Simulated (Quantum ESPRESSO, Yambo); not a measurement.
# LiTaO3 (R3c): Bethe-Salpeter spectra with Yambo, part 2 of 3

Aim: the absorption spectrum of LiTaO3 (R3c) with electron-hole interaction, and what each part of the kernel does.

Quantum ESPRESSO 7.5 and Yambo 5.3.0; LDA and many-body steps on it, plane waves. Known limits of the many-body steps: not at the basis limit; no spin-orbit coupling; bindings not settled in the k mesh.

So far. Step 4 (Screening and self-energy, 4×4×4 mesh, 189 bands …): The gap on the mesh goes from 3.82 eV to 5.76 eV, a correction of +1.94 eV. Step 5 (Excitons): The lowest state lies at 5.207 eV, 0.550 eV under the direct gap.

## (6) Triplet (no exchange term)

Level of this step: Bethe-Salpeter equation on LDA with a scissors shift, plane waves, norm-conserving pseudopotentials (Yambo).

Contents of bse4.in:

```
optics
bss
bse
em1s
dipoles
rim_cut
RandQpts= 1000000
RandGvec= 1 RL
Chimod= "HARTREE"
BSKmod= "SEX"
BSEmod= "resonant"
BSSmod= "d"
BSENGexx= 1 RL
BSENGBlk= 6 Ry
% BSEQptR
 1 | 1 |
%
% BSEBands
 26 | 40 |
%
% BEnRange
 0 | 9 | eV
%
% BDmRange
 0.1 | 0.1 | eV
%
BEnSteps= 181
% BLongDir
 1 | 0 | 0 |
%
% BndsRnXs
 1 | 106 |
%
NGsBlkXs= 6 Ry
% LongDrXs
 1 | 1 | 1 |
%
% KfnQP_E
 1.94 | 1.0 | 1.0 |
%
WRbsWF
```

Launch:

```sh
$ OMP_NUM_THREADS=2 mpirun -n 2 yambo -F bse4.in -J bse4,bse3_W -C bse4 > bse4.log
```

What it wrote:

```text
 Yambo, version 5.3.0

 [02] CORE Variables Setup
 =========================

  [... cell, symmetries and grids as in the set-up ...]

  [02.05] Energies & Occupations
  ==============================

  [X] === General ===
  [X] Electronic Temperature                        :  0.000000  0.000000 [eV K]
  [X] Bosonic    Temperature                        :  0.000000  0.000000 [eV K]
  [X] Finite Temperature mode                       : no
  [X] El. density                                   :  0.64338E+24 [cm-3]
  [X] Fermi Level                                   :  7.176938 [eV]

  [X] === Gaps and Widths ===
  [X] Conduction Band Min                           :  3.816912 [eV]
  [X] Valence Band Max                              :  0.000000 [eV]
  [X] Filled Bands                                  :   34
  [X] Empty Bands                                   :   35  189
  [X] Direct Gap                                    :  3.816912 [eV]
  [X] Direct Gap localized at k                     :  1
  [X] Indirect Gap                                  :  3.816912 [eV]
  [X] Indirect Gap between kpts                     :  1  1
  [X] Last valence band width                       :  0.296142 [eV]
  [X] 1st conduction band width                     :  1.376699 [eV]

 [03] Transferred momenta grid and indexing
 ==========================================

 IBZ Q-points                                      :  14
 BZ  Q-points                                      :   64

 K/Q-points units:
 rlu = crystal or reduced units; cc = cartesian coordinates; iku = interal k-units

 Q [ 1]         [rlu]:  0.000000  0.000000  0.000000
 Q [ 2]         [rlu]: -0.10058E-16 -0.10058E-16  0.25000
 Q [ 3]         [rlu]:  0.20117E-16  0.20117E-16 -0.50000
[...]
[K+QP] === Gaps and Widths ===
  [K+QP] Conduction Band Min                        :  5.756912 [eV]
  [K+QP] Valence Band Max                           :  0.000000 [eV]
  [K+QP] Filled Bands                               :   34
  [K+QP] Empty Bands                                :   35  189
  [K+QP] Direct Gap                                 :  5.756912 [eV]
  [K+QP] Direct Gap localized at k                  :  1
  [K+QP] Indirect Gap                               :  5.756912 [eV]
  [K+QP] Indirect Gap between kpts                  :  1  1
  [K+QP] Last valence band width                    :  0.296142 [eV]
  [K+QP] 1st conduction band width                  :  1.376699 [eV]

  [coarse-grid] Minimum Bare Gap        [ev]:  3.816912
  [coarse-grid] Minimum Gap Correction  [ev]:  1.940000

  Eqp @ K [ 1]
  -66.82710 -66.82254 -41.43875 -41.43551 -33.49479 -33.49479 -33.45924 -33.38299
  -33.38299 -33.32740 -17.04632 -16.10386 -16.10386 -15.10115 -14.94341 -14.94341
  -4.770568 -4.676648 -4.676648 -4.336328 -4.336328 -4.050611 -2.321227 -2.321227
[...]
Eqp @ K [ 2]
[...]
Eqp @ K [ 3]
[...]
Eqp @ K [ 8]
[...]
Eqp @ K [ 9]
[...]
[... 37 further rows ...]
   18.72777  19.30718  19.84626  20.63315  20.90299  21.50952  22.25285  22.63390
   22.96552  23.60789  23.88731  24.80136  25.66898  26.25897  26.97690  27.95228

 [06] Dipoles
 ============

  [06.01] Setup: observables and procedures
  =========================================

  [WARNING] [r,Vnl^pseudo] included in position and velocity dipoles.

  [WARNING] In case H contains other non local terms, these are neglected

 [07] Static Dielectric Matrix
 =============================

    [08.01.05.02] Main kernel loop
    ==============================

    [08.01.05.03] Wave-Function Phases
    ==================================

    [BSE] WF phases found       :  83.88889 [o/o]

   [08.01.06] BSE solver(s) @q1
   ============================

   [08.01.07] Diago Solver @q1
   ===========================

 [11] Game Over & Game summary
```

The lowest triplet lies at 5.125 eV; without spin-orbit coupling triplets are dark, so no spectrum is read.

The program warns that the window of bands cuts a degenerate level, which breaks the symmetry of states and spectrum.

## (7) Beyond Tamm-Dancoff

bse5.in, as its differences from bse4.in of step 6:

```diff
@@ -10,5 +10,5 @@
 BSKmod= "SEX"
-BSEmod= "resonant"
+BSEmod= "coupling"
 BSSmod= "d"
-BSENGexx= 1 RL
+BSENGexx= 30 Ry
 BSENGBlk= 6 Ry
@@ -18,3 +18,3 @@
 % BSEBands
- 26 | 40 |
+ 29 | 40 |
 %
```

Launch:

```sh
$ OMP_NUM_THREADS=2 mpirun -n 2 yambo -F bse5.in -J bse5,bse3_W -C bse5 > bse5.log
```

What it wrote:

```text
 Yambo, version 5.3.0

 [02] CORE Variables Setup
 =========================

  [... cell, symmetries and grids as in the set-up ...]

  [02.05] Energies & Occupations
  ==============================

  [X] === General ===
  [X] Electronic Temperature                        :  0.000000  0.000000 [eV K]
  [X] Bosonic    Temperature                        :  0.000000  0.000000 [eV K]
  [X] Finite Temperature mode                       : no
  [X] El. density                                   :  0.64338E+24 [cm-3]
  [X] Fermi Level                                   :  7.176938 [eV]

  [X] === Gaps and Widths ===
  [X] Conduction Band Min                           :  3.816912 [eV]
  [X] Valence Band Max                              :  0.000000 [eV]
  [X] Filled Bands                                  :   34
  [X] Empty Bands                                   :   35  189
  [X] Direct Gap                                    :  3.816912 [eV]
  [X] Direct Gap localized at k                     :  1
  [X] Indirect Gap                                  :  3.816912 [eV]
  [X] Indirect Gap between kpts                     :  1  1
  [X] Last valence band width                       :  0.296142 [eV]
  [X] 1st conduction band width                     :  1.376699 [eV]

 [03] Transferred momenta grid and indexing
 ==========================================

 IBZ Q-points                                      :  14
 BZ  Q-points                                      :   64

 K/Q-points units:
 rlu = crystal or reduced units; cc = cartesian coordinates; iku = interal k-units

 Q [ 1]         [rlu]:  0.000000  0.000000  0.000000
 Q [ 2]         [rlu]: -0.10058E-16 -0.10058E-16  0.25000
 Q [ 3]         [rlu]:  0.20117E-16  0.20117E-16 -0.50000
[...]
[K+QP] Conduction Band Min                        :  5.756912 [eV]
  [K+QP] Valence Band Max                           :  0.000000 [eV]
  [K+QP] Filled Bands                               :   34
  [K+QP] Empty Bands                                :   35  189
  [K+QP] Direct Gap                                 :  5.756912 [eV]
  [K+QP] Direct Gap localized at k                  :  1
  [K+QP] Indirect Gap                               :  5.756912 [eV]
  [K+QP] Indirect Gap between kpts                  :  1  1
  [K+QP] Last valence band width                    :  0.296142 [eV]
  [K+QP] 1st conduction band width                  :  1.376699 [eV]

  [coarse-grid] Minimum Bare Gap        [ev]:  3.816912
  [coarse-grid] Minimum Gap Correction  [ev]:  1.940000

  Eqp @ K [ 1]
  -66.82710 -66.82254 -41.43875 -41.43551 -33.49479 -33.49479 -33.45924 -33.38299
  -33.38299 -33.32740 -17.04632 -16.10386 -16.10386 -15.10115 -14.94341 -14.94341
  -4.770568 -4.676648 -4.676648 -4.336328 -4.336328 -4.050611 -2.321227 -2.321227
[...]
Eqp @ K [ 2]
[...]
Eqp @ K [ 3]
[...]
Eqp @ K [ 8]
[...]
Eqp @ K [ 9]
[...]
[... 37 further rows ...]
   18.72777  19.30718  19.84626  20.63315  20.90299  21.50952  22.25285  22.63390
   22.96552  23.60789  23.88731  24.80136  25.66898  26.25897  26.97690  27.95228

 [06] Dipoles
 ============

  [06.01] Setup: observables and procedures
  =========================================

  [WARNING] [r,Vnl^pseudo] included in position and velocity dipoles.

  [WARNING] In case H contains other non local terms, these are neglected

 [07] Static Dielectric Matrix
 =============================

    [08.01.05.02] Main kernel loop
    ==============================

    [08.01.05.03] Wave-Function Phases
    ==================================

    [BSE] WF phases found       :  83.23413 [o/o]

   [08.01.06] BSE solver(s) @q1
   ============================

   [08.01.07] Diago Solver @q1
   ===========================

   [WARNING] Parallel non-herm diag not yet implemented. Switching to LK

 [11] Game Over & Game summary
```

Numbers from this step:

| Quantity | Value |
| --- | --- |
| transitions in the window | 2304 |
| direct gap of the transition levels | 5.757 eV |
| lowest state | 5.224 eV |
| first strong exciton (over a fiftieth of the strongest listed) | 5.270 eV |
| binding of the lowest state below the direct gap | 0.5329 eV |
| Coulomb term of one mesh cell | 0.4341 eV |

The binding is 1.2 times the screened Coulomb term of one mesh cell (0.43 eV), so it is not shown settled.

The lowest state lies at 5.224 eV, 0.533 eV under the direct gap.

The ε₂ has structure finer than the step of the table below, so its rows give means over 0.25 eV, whole bins alone (the curve runs from 0 to 9 eV). Peaks (eV: height): BSE 5.800: 9.39, 8.800: 3.01; no electron-hole interaction 6.400: 6.52, 6.800: 7.56, 7.550: 7.69.

Field along x; broadening 0.1 eV; transition window only. Limits: finite bands, cutoff and mesh; no spin-orbit coupling; exciton not shown settled in the k mesh. The ε₂ by photon energy; means over each step:

| photon energy (eV) | BSE | no electron-hole interaction |
| --- | --- | --- |
| 0.25 | 0.00184 | 0.00139 |
| 0.50 | 0.00373 | 0.00280 |
| 0.75 | 0.00568 | 0.00425 |
| 1.00 | 0.00776 | 0.00577 |
| 1.25 | 0.0100 | 0.00739 |
| 1.50 | 0.0125 | 0.00913 |
| 1.75 | 0.0153 | 0.0110 |
| 2.00 | 0.0185 | 0.0131 |
| 2.25 | 0.0222 | 0.0155 |
| 2.50 | 0.0267 | 0.0182 |
| 2.75 | 0.0321 | 0.0214 |
| 3.00 | 0.0388 | 0.0250 |
| 3.25 | 0.0474 | 0.0294 |
| 3.50 | 0.0587 | 0.0348 |
| 3.75 | 0.0742 | 0.0415 |
| 4.00 | 0.0965 | 0.0500 |
| 4.25 | 0.130 | 0.0611 |
| 4.50 | 0.187 | 0.0762 |
| 4.75 | 0.298 | 0.0976 |
| 5.00 | 0.587 | 0.130 |
| 5.25 | 2.00 | 0.185 |
| 5.50 | 5.98 | 0.304 |
| 5.75 | 8.46 | 0.663 |
| 6.00 | 6.05 | 1.83 |
| 6.25 | 5.95 | 4.37 |
| 6.50 | 4.41 | 5.93 |
| 6.75 | 3.61 | 7.03 |
| 7.00 | 3.82 | 6.79 |
| 7.25 | 3.05 | 5.89 |
| 7.50 | 2.53 | 7.32 |
| 7.75 | 1.91 | 6.59 |
| 8.00 | 1.33 | 5.16 |
| 8.25 | 1.17 | 4.38 |
| 8.50 | 1.54 | 2.49 |
| 8.75 | 2.49 | 1.57 |

The program warns that the window of bands cuts a degenerate level, which breaks the symmetry of states and spectrum.

## (8) Finite momentum (q 2)

bse6.in, as its differences from bse5.in of step 7:

```diff
@@ -10,3 +10,3 @@
 BSKmod= "SEX"
-BSEmod= "coupling"
+BSEmod= "resonant"
 BSSmod= "d"
@@ -15,6 +15,6 @@
 % BSEQptR
- 1 | 1 |
+ 2 | 2 |
 %
 % BSEBands
- 29 | 40 |
+ 27 | 40 |
 %
```

Launch:

```sh
$ OMP_NUM_THREADS=2 mpirun -n 2 yambo -F bse6.in -J bse6,bse3_W -C bse6 > bse6.log
```

What it wrote:

```text
 Yambo, version 5.3.0

 [02] CORE Variables Setup
 =========================

  [... cell, symmetries and grids as in the set-up ...]

  [02.05] Energies & Occupations
  ==============================

  [X] === General ===
  [X] Electronic Temperature                        :  0.000000  0.000000 [eV K]
  [X] Bosonic    Temperature                        :  0.000000  0.000000 [eV K]
  [X] Finite Temperature mode                       : no
  [X] El. density                                   :  0.64338E+24 [cm-3]
[...]
[06] Dipoles
 ============

  [06.01] Setup: observables and procedures
  =========================================

  [WARNING] [r,Vnl^pseudo] included in position and velocity dipoles.

  [WARNING] In case H contains other non local terms, these are neglected

 [07] Static Dielectric Matrix
 =============================

    [08.01.05.02] Main kernel loop
    ==============================

    [08.01.05.03] Wave-Function Phases
    ==================================

    [BSE] WF phases found       :  83.67347 [o/o]

   [08.01.06] BSE solver(s) @q2
   ============================

   [08.01.07] Diago Solver @q2
   ===========================

 [11] Game Over & Game summary
```

Numbers from this step:

```
transitions in the window                                      : 3072
lowest state                                                   : 5.250 eV
first strong exciton (over a fiftieth of the strongest listed) : 5.250 eV
```

The lowest state lies at 5.250 eV.

The program warns that the window of bands cuts a degenerate level, which breaks the symmetry of states and spectrum.

## (9) Finite momentum (q 3)

bse7.in, as its differences from bse6.in of step 8:

```diff
@@ -15,3 +15,3 @@
 % BSEQptR
- 2 | 2 |
+ 3 | 3 |
 %
```

Launch:

```sh
$ OMP_NUM_THREADS=2 mpirun -n 2 yambo -F bse7.in -J bse7,bse3_W -C bse7 > bse7.log
```

What it wrote:

```text
 Yambo, version 5.3.0

 [02] CORE Variables Setup
 =========================

  [... cell, symmetries and grids as in the set-up ...]

  [02.05] Energies & Occupations
  ==============================

  [X] === General ===
  [X] Electronic Temperature                        :  0.000000  0.000000 [eV K]
  [X] Bosonic    Temperature                        :  0.000000  0.000000 [eV K]
  [X] Finite Temperature mode                       : no
  [X] El. density                                   :  0.64338E+24 [cm-3]
[...]
[06] Dipoles
 ============

  [06.01] Setup: observables and procedures
  =========================================

  [WARNING] [r,Vnl^pseudo] included in position and velocity dipoles.

  [WARNING] In case H contains other non local terms, these are neglected

 [07] Static Dielectric Matrix
 =============================

    [08.01.05.02] Main kernel loop
    ==============================

    [08.01.05.03] Wave-Function Phases
    ==================================

    [BSE] WF phases found       :  83.67347 [o/o]

   [08.01.06] BSE solver(s) @q3
   ============================

   [08.01.07] Diago Solver @q3
   ===========================

 [11] Game Over & Game summary
```

This step gave:

- transitions in the window: 3072
- lowest state: 5.347 eV
- first strong exciton (over a fiftieth of the strongest listed): 5.387 eV

The lowest state lies at 5.347 eV.

Longitudinal response along q; broadening 0.1 eV; transition window only; momentum transfer q number 3. Limits: finite bands, cutoff and mesh; no spin-orbit coupling; exciton not shown settled in the k mesh. ε₂ against photon energy; read off at these points:

| photon energy (eV) | BSE | no electron-hole interaction |
| --- | --- | --- |
| 0.000 | 0.00493 | 0.00476 |
| 0.250 | 0.00528 | 0.00509 |
| 0.500 | 0.00568 | 0.00545 |
| 0.750 | 0.00611 | 0.00585 |
| 1.000 | 0.00661 | 0.00630 |
| 1.250 | 0.00717 | 0.00681 |
| 1.500 | 0.00780 | 0.00738 |
| 1.750 | 0.00852 | 0.00803 |
| 2.000 | 0.00936 | 0.00877 |
| 2.250 | 0.0103 | 0.00962 |
| 2.500 | 0.0115 | 0.0106 |
| 2.750 | 0.0128 | 0.0117 |
| 3.000 | 0.0144 | 0.0131 |
| 3.250 | 0.0164 | 0.0147 |
| 3.500 | 0.0188 | 0.0166 |
| 3.750 | 0.0219 | 0.0189 |
| 4.000 | 0.0260 | 0.0218 |
| 4.250 | 0.0315 | 0.0255 |
| 4.500 | 0.0395 | 0.0302 |
| 4.750 | 0.0525 | 0.0366 |
| 5.000 | 0.0782 | 0.0455 |
| 5.250 | 0.169 | 0.0589 |
| 5.500 | 0.531 | 0.0816 |
| 5.750 | 0.499 | 0.133 |
| 6.000 | 0.886 | 0.354 |
| 6.250 | 1.33 | 0.639 |
| 6.500 | 1.59 | 1.15 |
| 6.750 | 1.94 | 1.78 |
| 7.000 | 2.25 | 2.52 |
| 7.250 | 2.77 | 3.05 |
| 7.500 | 3.21 | 3.79 |
| 7.750 | 3.27 | 4.15 |
| 7.850 | 3.27 | 4.43 |
| 8.000 | 3.43 | 3.85 |
| 8.050 | 3.49 | 3.79 |
| 8.250 | 2.80 | 3.92 |
| 8.500 | 2.12 | 3.21 |
| 8.750 | 1.64 | 2.50 |
| 9.000 | 1.33 | 1.55 |

The program warns that the window of bands cuts a degenerate level, which breaks the symmetry of states and spectrum.

## (10) RPA with local fields (no direct term)

Contents of bse8.in:

```
optics
bss
bse
em1s
dipoles
rim_cut
RandQpts= 1000000
RandGvec= 1 RL
Chimod= "HARTREE"
BSKmod= "HARTREE"
BSEmod= "resonant"
BSSmod= "h"
BSENGexx= 30 Ry
BSENGBlk= 6 Ry
% BSEQptR
 1 | 1 |
%
% BSEBands
 24 | 43 |
%
% BEnRange
 0 | 11 | eV
%
% BDmRange
 0.1 | 0.1 | eV
%
BEnSteps= 111
% BLongDir
 1 | 0 | 0 |
%
% BndsRnXs
 1 | 106 |
%
NGsBlkXs= 6 Ry
% LongDrXs
 1 | 1 | 1 |
%
% KfnQP_E
 1.94 | 1.0 | 1.0 |
%
BSHayTrs= -0.02
```

Launch:

```sh
$ OMP_NUM_THREADS=2 mpirun -n 2 yambo -F bse8.in -J bse8,bse3_W -C bse8 > bse8.log
```

What it wrote:

```text
 Yambo, version 5.3.0

 [02] CORE Variables Setup
 =========================

  [... cell, symmetries and grids as in the set-up ...]

  [02.05] Energies & Occupations
  ==============================

  [X] === General ===
  [X] Electronic Temperature                        :  0.000000  0.000000 [eV K]
  [X] Bosonic    Temperature                        :  0.000000  0.000000 [eV K]
  [X] Finite Temperature mode                       : no
  [X] El. density                                   :  0.64338E+24 [cm-3]
[...]
[08.02] BSE solver(s) @q1
  =========================

  [08.03] Haydock Solver in the optics basis @q1 using the hermitian scheme
  =========================================================================

  Accuracy (requested)      : -0.020000 [o/o]

  [WARNING] [EPS_extend] Possible inaccuracy in the EPS prolungation

  [WARNING] [EPS_extend] Possible inaccuracy in the EPS prolungation

  [WARNING] [EPS_extend] Possible inaccuracy in the EPS prolungation

[...]
[WARNING] [EPS_extend] Possible inaccuracy in the EPS prolungation

  [WARNING] [EPS_extend] Possible inaccuracy in the EPS prolungation
  Iterations                :  118

 [11] Game Over & Game summary
```

Numbers from this step:

| Property | Result |
| --- | --- |
| transitions in the window | 6336 |
| direct gap of the transition levels | 5.757 eV |

Field along x; broadening 0.1 eV; transition window only. Limits: finite bands, cutoff and mesh; no spin-orbit coupling. ε₂ against photon energy; read off at these points:

| photon energy (eV) | BSE | no electron-hole interaction |
| --- | --- | --- |
| 0.00 | 0.0126 | 0.0146 |
| 0.50 | 0.0143 | 0.0167 |
| 1.00 | 0.0164 | 0.0193 |
| 1.50 | 0.0190 | 0.0226 |
| 2.00 | 0.0224 | 0.0269 |
| 2.50 | 0.0269 | 0.0325 |
| 3.00 | 0.0329 | 0.0403 |
| 3.50 | 0.0415 | 0.0517 |
| 4.00 | 0.0545 | 0.0691 |
| 4.50 | 0.0762 | 0.0986 |
| 5.00 | 0.118 | 0.158 |
| 5.50 | 0.243 | 0.331 |
| 6.00 | 1.21 | 1.89 |
| 6.50 | 4.32 | 5.95 |
| 7.00 | 5.44 | 7.51 |
| 7.50 | 6.25 | 9.29 |
| 7.60 | 6.78 | 9.47 |
| 7.90 | 7.44 | 8.44 |
| 8.00 | 6.45 | 7.11 |
| 8.50 | 4.09 | 4.10 |
| 9.00 | 3.13 | 3.14 |
| 9.50 | 2.48 | 2.05 |
| 10.00 | 2.03 | 1.82 |
| 10.50 | 2.19 | 1.60 |
| 11.00 | 4.30 | 5.10 |

The program warns that the window of bands cuts a degenerate level, which breaks the symmetry of states and spectrum.

(Part 2 of 3 ends here.)

[Paths, hosts, dates, memory and timing lines, banners, echoed tables and standing remarks are left out of the program output.]

[Logs are printed without paths, hosts, clocks, repeated set-up lines and the standing remarks that a program may print on its own settings, such as how far it seeks lower states.]

[Runs of the session that timed out or met a known fault of the program may be left out.]

[Hosts, paths, dates, database ids (printed as entryN), source tags and the programs' standing remarks are cut or masked in the printed files.]
